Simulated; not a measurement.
# Changed inputs in constrained RPA: TaAgO3 (Pm-3m)

Wanted: the sensitivity and cost of U and J for TaAgO3 (Pm-3m).

Method: constrained RPA on LDA, plane waves, PAW.

## (1) Set-up

The structure is cubic, space group Pm-3m (No. 221). The conventional cell has a = 3.999 Å, b = 3.999 Å, c = 3.999 Å, α = 90.00°, β = 90.00°, γ = 90.00°. Nearest to Ta lie 6 O at 2.00 Å. Nearest to Ag lie 12 O at 2.83 Å. O has 2 Ta at 2.00 Å nearest. Farther neighbours and most contacts between anions are not listed.

The cell and positions are those that the Materials Project relaxed with its own functionals (PBE, PBE+U or r2SCAN), kept fixed. The program's search for lower electronic states was switched off, so nothing shows that the state found is the lowest. Spin-orbit coupling is left out unless a step names it. The default PAW set here is soft_2. Its files were made with PBE.

## (2) Base: Ag d + anion p, bands v14 to v1, 4×4×4 mesh, medium accuracy

Constrained RPA screens the interaction with every transition except those inside the target bands, which a later many-body model would treat itself.

Contents of input.yaml:

```yaml
crystal:
  lattice:
    - [0.0, -3.99937, 0.0]
    - [0.0, 0.0, 3.99937]
    - [-3.99937, 0.0, 0.0]
  atoms:
    - { symbol: Ta, position: [0.0, 0.0, 0.0] }
    - { symbol: Ag, position: [0.5, 0.5, 0.5] }
    - { symbol: O, position: [0.0, 0.0, 0.5] }
    - { symbol: O, position: [0.0, 0.5, 0.0] }
    - { symbol: O, position: [0.5, 0.0, 0.0] }
kpoints:
  mp_grid: { grid: [6, 6, 6] }
hamiltonian:
  xc: lda
scf:
  occupations: { method: gaussian, width: 0.08 }
  n_extra_bands: 24
  max_iter: 150
  lower_state_search: "off"
output:
  crpa:
    kmesh: [4, 4, 4]
    target_bands: [v14, v1]
    projections: [{ species: Ag, l: d, shell: 4 }, { species: O, l: p, shell: 2 }]
  local_orbitals:
    kmesh: [8, 8, 8]
    orbitals: [{ species: Ag, l: d, shell: 4 }, { species: O, l: p, shell: 2 }]
    window: { bands: [v14, v1] }
    seedname: lo
```

Command:

```console
$ dft run input.yaml --threads 4 --pin off --max-ram 9216MiB --backend cpu --events-out ev --progress --plain --runs-dir out
```

Numbers of over 12 decimals in the logs are rounded to 6 here.

The program printed:

```text
scf.n_extra_bands = 24 over 25 filled bands (N_el = 50.0): the run solves 49 bands
Engine: dft, aarch64-unknown-linux-gnu
Pseudopotentials: kind: paw
Pseudopotential: Ta, paw, valence charge 13, recommended cutoff 420 eV (normal), Ta.paw
Pseudopotential: Ag, paw, valence charge 19, recommended cutoff 420 eV (normal), Ag.paw
Pseudopotential: O, paw, valence charge 6, recommended cutoff 420 eV (normal), O.paw
Functional definition: SPW92
  exchange = slater_x
  correlation = pw_c
Crystal: 5 atoms, lattice volume = 63.970 Å³
Basis set: ecut = 420 eV, 1237 PW (Γ)
Bands: 49, of which v1, the nominal top of the filled ones, is band 25 counted from 1 (24 counted from 0)
Symmetry: 48 space group operations
Space group: Pm-3m (ITA 221), of the structure as read, at distance tolerance 4.0e-5 Å
k-points: 20 of 216
Non-local potential: Ta, projectors of the file, l = 0: 3, l = 1: 2, l = 2: 2, l = 3: 1
Non-local potential: Ag, projectors of the file, l = 0: 3, l = 1: 2, l = 2: 2, l = 3: 1
Non-local potential: O, projectors of the file, l = 0: 2, l = 1: 2, l = 2: 1
PAW form: soft (Blöchl's): semilocal exchange-correlation on the pseudo side does not see the compensation charge
PAW frozen core: Ta, regenerated for the run's functional, and the local potential with it (the file was generated under x = pbe(κ = 0.804, μ = 0.219515), c = pbe(β = 0.066725))
PAW frozen core: Ag, regenerated for the run's functional, and the local potential with it (the file was generated under x = pbe(κ = 0.804, μ = 0.219515), c = pbe(β = 0.066725))
PAW frozen core: O, regenerated for the run's functional, and the local potential with it (the file was generated under x = pbe(κ = 0.804, μ = 0.219515), c = pbe(β = 0.066725))
PAW one-centre angular grid: Ta, 590 points (default); XC on 64 Gauss nodes
PAW one-centre angular grid: Ag, 590 points (default); XC on 64 Gauss nodes
PAW one-centre angular grid: O, 110 points (default); XC on 64 Gauss nodes
Initial density: superposition of atomic densities (neutral atoms: chi_scale 0, normalization atom), corrected by the library's trained network
Initial wavefunctions: pseudopotential atomic-orbital guess
Functional: x = slater, c = lda
SCF iter   1: F=—  HF=-18808.690737 eV  |F-HF|=—  |Δ(HF+E_count)|=         —  Δρ=2.03e-2  dr2=2.52e-1  ethr=1.77e-3  ⟨swp⟩=5.6  Hψ=4196  notcnv=0  defer=148
preconditioner: auto → Resta (q_TF=auto, 2.619 Å⁻¹)  ε∞=2.9  [insulator: Δε(μ)=1.288 eV  Ē_g=19.779 eV  σ=0.080 eV  W_gap=1.00  n_scr=18 (ndim 8)  ℏωp=27.1 eV  f_vac=0.006  D(μ)=0.00/eV (n_scr^D=0)  ε∞_Penn≈2.9]
SCF iter   2: F=—  HF=-18808.644248 eV  |F-HF|=—  |Δ(HF+E_count)|=   4.65e-2  Δρ=9.21e-3  dr2=5.75e-2  ethr=5.04e-4  ⟨swp⟩=1.9  Hψ=1213  notcnv=0  defer=319
[...]
Fermi energy:    10.880170 eV
--- Per-component energies (eV) ---
  E_band       = -494.350485
  E_kinetic    = 1408.327227
  E_local      = -4206.355067  (includes V_loc(G=0)·N_el)
  E_nonlocal   = 260.430100
  E_hartree    = 1700.603331
  E_xc         = -612.235357
  E_vxc        = -710.831969  (∫ρ·V_xc dr)
  E_paw        = -12364.087081  (= ΣΔE_a)
  E_vpaw       = -647.136884  (= ΣTr[D̂ρ^β])
  E_aug_tail   = 0.007785  (compensation charges beyond the density's cutoff)
  E_ewald      = -4996.596111
  E_core_change = 1.274475  (= ΣΔE_core)
  E_smearing   = -0.000000  (= −TS)
  E_closure    = 0.000000  (closes the sum)
  Σ components = -18808.630699   (vs F -18808.630699, Δ=0.00e0)
--- Band table (eV; the first three rows and the last of 20) ---
  k-point 0: bands = [... 21 lower, 8.7692, 9.0410, 9.0410, 9.0410, 11.6180, 12.2290, 12.2290, 12.2290, ... 20 higher]
  k-point 1: bands = [... 21 lower, 8.8351, 9.2802, 9.2871, 9.2871, 12.1896, 12.2852, 12.9162, 12.9162, ... 20 higher]
  k-point 2: bands = [... 21 lower, 8.6785, 9.7361, 9.7691, 9.7691, 12.1091, 13.6477, 14.1290, 14.1290, ... 20 higher]
  k-point 19: bands = [... 21 lower, 8.8538, 9.8099, 9.8099, 9.8099, 13.2870, 16.1153, 16.1153, 16.1153, ... 20 higher]
--- cRPA (band scheme, projected local orbitals): target bands 12..25 (1-based), 14 Wannier function(s), 4×4×4 mesh, 50 bands' worth read of 55 solved, ecut_chi 136.0 eV, v(q+G=0) probe_charge, pair densities all_electron ---
  bands read: the sum over 50 bands ends inside a degenerate multiplet in 1 slot, whose members it reads at an even weight; the widest, k=0: bands 49 to 51 (counted from 1) at 2/3 each
  χ-basis size per q: N_G = 208..251
  window electrons = 28.0000, filled by tetrahedron_uncorrected; constrained ε̄⁻¹(q = 0, 0) head = 0.138285; min gauge Gram eig = 0.5620
  Kanamori averages over each shell's own Wannier functions (sites counted from 0, functions from 1):
  Each shell's averages of U are screened by what lies outside the whole window alone: parameters of one model of all the shells.
    Site 1, 4D, 5 of 5 d orbitals (Wannier functions 1, 2, 3, 4, 5; wannier90's mr 1, 2, 3, 4, 5):
      screened: U = 6.2312 eV, U' = 5.1315 eV, J = 0.5506 eV
      screened, to within: U = 1.9e-2 eV, U' = 1.9e-2 eV, J = 7.9e-4 eV
      bare: V = 18.7743 eV, V' = 17.3426 eV, J = 0.7171 eV
    Site 2, 2P, 3 of 3 p orbitals (Wannier functions 6, 7, 8; wannier90's mr 1, 2, 3):
      screened: U = 3.9947 eV, U' = 2.9158 eV, J = 0.5716 eV
      screened, to within: U = 6.8e-3 eV, U' = 6.7e-3 eV, J = 8.2e-4 eV
      bare: V = 16.7591 eV, V' = 15.2611 eV, J = 0.7756 eV
    Site 3, 2P, 3 of 3 p orbitals (Wannier functions 9, 10, 11; wannier90's mr 1, 2, 3):
      screened: U = 3.9947 eV, U' = 2.9158 eV, J = 0.5716 eV
      screened, to within: U = 6.8e-3 eV, U' = 6.7e-3 eV, J = 8.2e-4 eV
      bare: V = 16.7591 eV, V' = 15.2611 eV, J = 0.7756 eV
    Site 4, 2P, 3 of 3 p orbitals (Wannier functions 12, 13, 14; wannier90's mr 1, 2, 3):
      screened: U = 3.9947 eV, U' = 2.9158 eV, J = 0.5716 eV
      screened, to within: U = 6.8e-3 eV, U' = 6.7e-3 eV, J = 8.2e-4 eV
      bare: V = 16.7591 eV, V' = 15.2611 eV, J = 0.7756 eV
  Hermiticity witness max|P − P†| over intra, direct and exchange elements: 1.60e-14 eV (screened), 3.55e-15 eV (bare)
  Reality witness max|Im| over intra, direct and exchange elements: 6.02e-9 eV (screened), 8.75e-13 eV (bare)
[key lines of the parts left out:]
SCF converged after 6 iterations
Free energy (F): -18808.630699 eV
```

Elapsed: 3.2 min, on 4 threads of Arm Neoverse V1, shared host; peak memory 0.77 GiB; 12 min of CPU time.

The column dr2 measures how far the density is from self-consistency, as an energy; F and HF (Harris–Foulkes) agree once it is small.

This step gave:

| Item | Value |
| --- | --- |
| U | 6.231 eV |
| U prime (inter-orbital) | 5.131 eV |
| J | 0.5506 eV |
| bare V | 18.77 eV |
| bare J | 0.7171 eV |
| stated bound on U | 0.01806 eV |
| U over bare V | 0.3319 |
| electrons in the window | 28 |
| head of the constrained inverse dielectric matrix | 0.1383 |
| least eigenvalue of the projection's overlap | 0.5620 |
| target functions | 14 |
| bands in the sums | 50 |
| r.m.s. miss of the model bands | 5.38e-4 eV |
| width of the target bands | 5.875 eV |
| weight of the projected orbitals in the window | 0.8868 |

On the Ag d shell, screening brings the on-site interaction from 18.8 eV down to U = 6.23 eV.

## (3) Changed: 2×2×2 mesh

input.yaml, the sections that differ from step 2:

```yaml
output:
  crpa:
    kmesh: [2, 2, 2]
    target_bands: [v14, v1]
    projections: [{ species: Ag, l: d, shell: 4 }, { species: O, l: p, shell: 2 }]
# crystal, kpoints, hamiltonian, scf: as in step 2
```

The program printed:

```text
[...]
Crystal: 5 atoms, lattice volume = 63.970 Å³
Basis set: ecut = 420 eV, 1237 PW (Γ)
Bands: 49, of which v1, the nominal top of the filled ones, is band 25 counted from 1 (24 counted from 0)
Symmetry: 48 space group operations
[...]
k-points: 20 of 216
[...]
SCF iter   1: F=—  HF=-18808.690737 eV  |F-HF|=—  |Δ(HF+E_count)|=         —  Δρ=2.03e-2  dr2=2.52e-1  ethr=1.77e-3  ⟨swp⟩=5.6  Hψ=4196  notcnv=0  defer=148
[...]
SCF iter   6: F=-18808.630699 eV  HF=-18808.630699 eV  |F-HF|=3.48e-9  |Δ(HF+E_count)|=   1.95e-7  Δρ=5.57e-6  dr2=2.07e-8  ethr=2.00e-10  ⟨swp⟩=8.7  Hψ=4653  notcnv=0
SCF 1 converged in 6 iterations: F = -18808.630699 eV  dr2 = 2.07e-8
[...]
NSCF: frozen V_eff on 4 k-points
[...]
cRPA screening: q 1/8
cRPA screening: q 2/8
cRPA screening: q 5/8 (q-point 4)
cRPA screening: q 8/8
SCF converged after 6 iterations
Free energy (F): -18808.630699 eV
[...]
χ-basis size per q: N_G = 208..251
[...]
screened: U = 5.6917 eV, U' = 4.5942 eV, J = 0.5496 eV
      screened, to within: U = 1.8e-2 eV, U' = 1.8e-2 eV, J = 8.1e-4 eV
      bare: V = 18.8544 eV, V' = 17.4222 eV, J = 0.7172 eV
    Site 2, 2P, 3 of 3 p orbitals (Wannier functions 6, 7, 8; wannier90's mr 1, 2, 3):
      screened: U = 3.9205 eV, U' = 2.7974 eV, J = 0.5916 eV
      screened, to within: U = 7.1e-3 eV, U' = 7.1e-3 eV, J = 8.7e-4 eV
      bare: V = 17.2219 eV, V' = 15.6805 eV, J = 0.7967 eV
    Site 3, 2P, 3 of 3 p orbitals (Wannier functions 9, 10, 11; wannier90's mr 1, 2, 3):
      screened: U = 3.9205 eV, U' = 2.7974 eV, J = 0.5916 eV
      screened, to within: U = 7.1e-3 eV, U' = 7.1e-3 eV, J = 8.7e-4 eV
      bare: V = 17.2219 eV, V' = 15.6805 eV, J = 0.7967 eV
    Site 4, 2P, 3 of 3 p orbitals (Wannier functions 12, 13, 14; wannier90's mr 1, 2, 3):
      screened: U = 3.9205 eV, U' = 2.7974 eV, J = 0.5916 eV
      screened, to within: U = 7.1e-3 eV, U' = 7.1e-3 eV, J = 8.7e-4 eV
      bare: V = 17.2219 eV, V' = 15.6805 eV, J = 0.7967 eV
[...]
[key lines of the parts left out:]
Fermi energy:    10.880170 eV
```

The job ended after 20 s (4 threads; peak memory 0.65 GiB).

This step gave:

```yaml
u: 5.692 eV
u_prime_inter_orbital: 4.594 eV
j: 0.5496 eV
bare_v: 18.85 eV
bare_j: 0.7172 eV
stated_bound_on_u: 0.01701 eV
u_over_bare_v: 0.3019
electrons_in_the_window: 28
head_of_the_constrained_inverse_dielectric_matrix: 0.08043
least_eigenvalue_of_the_projection_s_overlap: 0.5620
target_functions: 14
bands_in_the_sums: 50
width_of_the_target_bands: 5.875 eV
weight_of_the_projected_orbitals_in_the_window: 0.8868
```

On the Ag d shell, screening brings the on-site interaction from 18.9 eV down to U = 5.69 eV.

## (4) Changed: accuracy high

Changes to input.yaml since step 3:

```diff
@@ -22,4 +22,5 @@
   crpa:
-    kmesh: [2, 2, 2]
+    kmesh: [4, 4, 4]
     target_bands: [v14, v1]
     projections: [{ species: Ag, l: d, shell: 4 }, { species: O, l: p, shell: 2 }]
+    accuracy: high
```

The program printed:

```text
[...]
Crystal: 5 atoms, lattice volume = 63.970 Å³
Basis set: ecut = 420 eV, 1237 PW (Γ)
Bands: 49, of which v1, the nominal top of the filled ones, is band 25 counted from 1 (24 counted from 0)
Symmetry: 48 space group operations
[...]
k-points: 20 of 216
[...]
screened: U = 3.9956 eV, U' = 2.9165 eV, J = 0.5716 eV
      screened, to within: U = 3.2e-4 eV, U' = 3.2e-4 eV, J = 7.5e-5 eV
      bare: V = 16.7591 eV, V' = 15.2611 eV, J = 0.7756 eV
    Site 4, 2P, 3 of 3 p orbitals (Wannier functions 12, 13, 14; wannier90's mr 1, 2, 3):
      screened: U = 3.9956 eV, U' = 2.9165 eV, J = 0.5716 eV
      screened, to within: U = 3.2e-4 eV, U' = 3.2e-4 eV, J = 7.5e-5 eV
      bare: V = 16.7591 eV, V' = 15.2611 eV, J = 0.7756 eV
[...]
[key lines of the parts left out:]
SCF converged after 6 iterations
Free energy (F): -18808.630699 eV
Fermi energy:    10.880170 eV
```

Elapsed: 5.6 min, on 4 threads; peak memory 0.88 GiB; 21 min of CPU time.

Numbers from this step:

```yaml
u: 6.232 eV
u_prime_inter_orbital: 5.132 eV
j: 0.5507 eV
bare_v: 18.77 eV
bare_j: 0.7171 eV
stated_bound_on_u: 6.00e-4 eV
u_over_bare_v: 0.3320
electrons_in_the_window: 28
head_of_the_constrained_inverse_dielectric_matrix: 0.1383
least_eigenvalue_of_the_projection_s_overlap: 0.5620
target_functions: 14
bands_in_the_sums: 50
width_of_the_target_bands: 5.875 eV
weight_of_the_projected_orbitals_in_the_window: 0.8868
```

On the Ag d shell, screening brings the on-site interaction from 18.8 eV down to U = 6.23 eV.

## (5) Changed: sums over states on smooth products

Changes to input.yaml since step 4:

```diff
@@ -25,2 +25,5 @@
     projections: [{ species: Ag, l: d, shell: 4 }, { species: O, l: p, shell: 2 }]
-    accuracy: high
+    accuracy: sum_over_states
+    pair_densities: pseudo
+    n_empty_bands: 50
+    ecut_chi: 136
```

The program printed:

```text
[...]
Crystal: 5 atoms, lattice volume = 63.970 Å³
Basis set: ecut = 420 eV, 1237 PW (Γ)
Bands: 49, of which v1, the nominal top of the filled ones, is band 25 counted from 1 (24 counted from 0)
Symmetry: 48 space group operations
[...]
k-points: 20 of 216
[...]
screened: U = 4.2288 eV, U' = 2.9054 eV, J = 0.6939 eV
      bare: V = 16.7591 eV, V' = 15.2611 eV, J = 0.7756 eV
    Site 3, 2P, 3 of 3 p orbitals (Wannier functions 9, 10, 11; wannier90's mr 1, 2, 3):
      screened: U = 4.2288 eV, U' = 2.9054 eV, J = 0.6939 eV
      bare: V = 16.7591 eV, V' = 15.2611 eV, J = 0.7756 eV
    Site 4, 2P, 3 of 3 p orbitals (Wannier functions 12, 13, 14; wannier90's mr 1, 2, 3):
      screened: U = 4.2288 eV, U' = 2.9054 eV, J = 0.6939 eV
      bare: V = 16.7591 eV, V' = 15.2611 eV, J = 0.7756 eV
[...]
[key lines of the parts left out:]
SCF converged after 6 iterations
Free energy (F): -18808.630699 eV
Fermi energy:    10.880170 eV
```

Elapsed: 14 s, on 4 threads; peak memory 0.6 GiB; 50 s of CPU time.

This variant gives U = 6.51 eV against 6.23 eV. It is a finite sum over empty states with no bound on its error and stays out of the table below.

## (6) Changed: a keyword of another program

Changes to input.yaml since step 5:

```diff
@@ -25,5 +25,2 @@
     projections: [{ species: Ag, l: d, shell: 4 }, { species: O, l: p, shell: 2 }]
-    accuracy: sum_over_states
-    pair_densities: pseudo
-    n_empty_bands: 50
-    ecut_chi: 136
+    NTARGET_STATES: 1
```

The program printed:

```text
Error: YAML parse error: error: line 26 column 5: unknown field `NTARGET_STATES`, expected one of accuracy, bounded_pairs, pair_densities, n_empty_bands, n_guard_bands, ecut_chi, kmesh, target_bands, projections
  --> <input>:26:5
   |
24 |     target_bands: [v14, v1]
25 |     projections: [{ species: Ag, l: d, shell: 4 }, { species: O, l: p…
26 |     NTARGET_STATES: 1
   |     ^ unknown field `NTARGET_STATES`, expected one of accuracy, bounded_pairs, pair_densities, n_empty_bands, n_guard_bands, ecut_chi, kmesh, target_bands, projections
```

Wall time 0.03 s (4 threads); peak memory 0.023 GiB.

The input was rejected at the start.

The program's message: “Error: YAML parse error: error: line 26 column 5: unknown field `NTARGET_STATES`, expected one of accuracy, bounded_pairs, pair_densities, n_empty_bands, n_guard_bands, ecut_chi, kmesh, target_bands, …”

The fault put into this input: a keyword of another program.

## (7) Changed: volume -3 %

The cell differs from the one that the last finished run ended in (a 3.999 → 3.959 Å, b 3.999 → 3.959 Å, c 3.999 → 3.959 Å).

input.yaml, the sections that differ from step 6:

```yaml
crystal:
  lattice:
    - [0.0, -3.9589695611, 0.0]
    - [0.0, 0.0, 3.9589695611]
    - [-3.9589695611, 0.0, 0.0]
  atoms:
    - { symbol: Ta, position: [0.0, 0.0, 0.0] }
    - { symbol: Ag, position: [0.5, 0.5, 0.5] }
    - { symbol: O, position: [0.0, 0.0, 0.5] }
    - { symbol: O, position: [0.0, 0.5, 0.0] }
    - { symbol: O, position: [0.5, 0.0, 0.0] }
output:
  crpa:
    kmesh: [4, 4, 4]
    target_bands: [v14, v1]
    projections: [{ species: Ag, l: d, shell: 4 }, { species: O, l: p, shell: 2 }]
  local_orbitals:
    kmesh: [8, 8, 8]
    orbitals: [{ species: Ag, l: d, shell: 4 }, { species: O, l: p, shell: 2 }]
    window: { bands: [v14, v1] }
    seedname: lo
# kpoints, hamiltonian, scf: as in step 6
```

The program printed:

```text
[...]
Crystal: 5 atoms, lattice volume = 62.051 Å³
Basis set: ecut = 420 eV, 1213 PW (Γ)
Bands: 49, of which v1, the nominal top of the filled ones, is band 25 counted from 1 (24 counted from 0)
Symmetry: 48 space group operations
[...]
k-points: 20 of 216
[...]
screened: U = 4.0576 eV, U' = 2.9713 eV, J = 0.5759 eV
      screened, to within: U = 6.7e-3 eV, U' = 6.6e-3 eV, J = 7.9e-4 eV
      bare: V = 16.8254 eV, V' = 15.3205 eV, J = 0.7800 eV
    Site 4, 2P, 3 of 3 p orbitals (Wannier functions 12, 13, 14; wannier90's mr 1, 2, 3):
      screened: U = 4.0576 eV, U' = 2.9713 eV, J = 0.5759 eV
      screened, to within: U = 6.7e-3 eV, U' = 6.6e-3 eV, J = 7.9e-4 eV
      bare: V = 16.8254 eV, V' = 15.3205 eV, J = 0.7800 eV
[...]
[key lines of the parts left out:]
SCF converged after 6 iterations
Free energy (F): -18808.748126 eV
Fermi energy:    11.417780 eV
```

Run time: 3.2 min. Hardware: 4 threads; peak memory 0.77 GiB.

Numbers from this step:

```yaml
u: 6.206 eV
u_prime_inter_orbital: 5.107 eV
j: 0.5504 eV
bare_v: 18.77 eV
bare_j: 0.7169 eV
stated_bound_on_u: 0.01681 eV
u_over_bare_v: 0.3307
electrons_in_the_window: 28
head_of_the_constrained_inverse_dielectric_matrix: 0.1399
least_eigenvalue_of_the_projection_s_overlap: 0.5613
target_functions: 14
bands_in_the_sums: 50
r_m_s_miss_of_the_model_bands: 5.36e-4 eV
width_of_the_target_bands: 5.993 eV
weight_of_the_projected_orbitals_in_the_window: 0.8865
```

On the Ag d shell, screening brings the on-site interaction from 18.8 eV down to U = 6.21 eV.

[end of part 1 of 2]

[Paths, hosts, dates, memory and timing lines, banners, echoed tables and standing remarks are left out of the program output.]

[Logs are printed without paths, hosts, clocks, repeated set-up lines and the standing remarks that a program may print on its own settings, such as how far it seeks lower states.]

[Runs of the session that timed out or met a known fault of the program may be left out.]

[Hosts, paths, dates, database ids (printed as entryN), source tags and the programs' standing remarks are cut or masked in the printed files.]
